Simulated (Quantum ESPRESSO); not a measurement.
Consider SnP (Fm-3m).

```cif
data_structure
_symmetry_space_group_name_H-M 'P 1'
_symmetry_Int_Tables_number 1
_cell_length_a 3.9306
_cell_length_b 3.9306
_cell_length_c 3.9306
_cell_angle_alpha 60.000
_cell_angle_beta 60.000
_cell_angle_gamma 60.000
_cell_volume 42.94
loop_
_atom_site_label
_atom_site_type_symbol
_atom_site_fract_x
_atom_site_fract_y
_atom_site_fract_z
_atom_site_occupancy
Sn1 Sn 0.50000 0.50000 0.50000 1
P2 P 0.00000 0.00000 0.00000 1
```

Absorber: atom 1, with 6 P at 2.78 Å (octahedral, site symmetry m-3m). Method: Quantum ESPRESSO XSpectra, LDA, excited-electron core hole (neutral cell), 8-atom cell with 5.6 Å between holes, 4×4×4 k points, dipole transitions, Lorentzian half width 4.25 eV (not a setting of the program: the run's 0.4 eV curve was folded afterwards with a further Lorentzian).

Q: Predict the near-edge structure at the Sn K edge.

Main maxima up to 30 eV above the zero (height): 5.4 eV (1.10). A K edge sees empty p states on the absorber. 

The Sn K spectrum (energy from the energy zero of the input (xe0, at the border of filled and empty states); intensity scaled to a mean of 1 over the first 20 eV; folded afterwards to Lorentzian half width 4.25 eV; the points at xe0, where the cut of filled states can leave a spike, are interpolated):

| E (eV) | intensity |
| --- | --- |
| -2.0 | 0.47 |
| -1.0 | 0.57 |
| 0.0 | 0.69 |
| 1.0 | 0.81 |
| 2.0 | 0.93 |
| 3.0 | 1.02 |
| 4.0 | 1.08 |
| 5.0 | 1.10 |
| 6.0 | 1.10 |
| 7.0 | 1.07 |
| 8.0 | 1.04 |
| 9.0 | 1.02 |
| 10.0 | 1.00 |
| 11.0 | 1.00 |
| 12.0 | 0.99 |
| 13.0 | 1.00 |
| 14.0 | 1.00 |
| 15.0 | 1.00 |
| 16.0 | 1.01 |
| 17.0 | 1.01 |
| 18.0 | 1.00 |
| 19.0 | 0.98 |
| 20.0 | 0.96 |
| 21.0 | 0.95 |
| 22.0 | 0.94 |
| 23.0 | 0.94 |
| 24.0 | 0.96 |
| 25.0 | 0.98 |
| 26.0 | 1.01 |
| 27.0 | 1.04 |
| 28.0 | 1.06 |
| 29.0 | 1.07 |
| 30.0 | 1.09 |
| 31.0 | 1.10 |
| 32.0 | 1.11 |

The primitive cell holds an odd number of electrons, so a spin-paired run has to come out metallic; that is right for a metal, but some such compounds are magnetic or distorted insulators. The holes are only 5.6 Å apart, so the shape is probably not converged with cell size; no larger cell was run here. The structure is a computed Materials Project entry and may be a hypothetical form.

Run times and hardware (LDA, SnP, cutoff 47 Ry), all on 4 MPI ranks of Intel Xeon Platinum 8488C (Sapphire Rapids), shared host:

| program | run | atoms | k-mesh | core hole | wall time |
| --- | --- | --- | --- | --- | --- |
| Quantum ESPRESSO's pw.x | SCF | 2 | 8×8×8 | – | 3.9 s |
| Quantum ESPRESSO's pw.x | SCF | 8 | 5×5×5 | XCH | 17 s |
| Quantum ESPRESSO's xspectra.x | absorption spectrum | 8 | 4×4×4 | XCH | 31 s |

Each time is that of one step. Some steps read the files of earlier runs, which need not all be listed here.

[Banner, clock and machine lines of the logs are left out without a mark of their own.]

[Logs are printed without paths, hosts, clocks, repeated set-up lines and the standing remarks that a program may print on its own settings, such as how far it seeks lower states.]

[Hosts, paths, dates, database ids (printed as entryN), source tags and the programs' standing remarks are cut or masked in the printed files.]

[Lists of maxima count a maximum above −3 eV only where it reaches 4 % of the highest in the window and stands out from its surroundings by 2 % of it (1.5 % where it reaches 55 %); shoulders and weaker maxima are passed over, and of the rest the first, up to two pre-edge ones and the few strongest are named.]

[This study's Quantum ESPRESSO runs used version 7.5.]
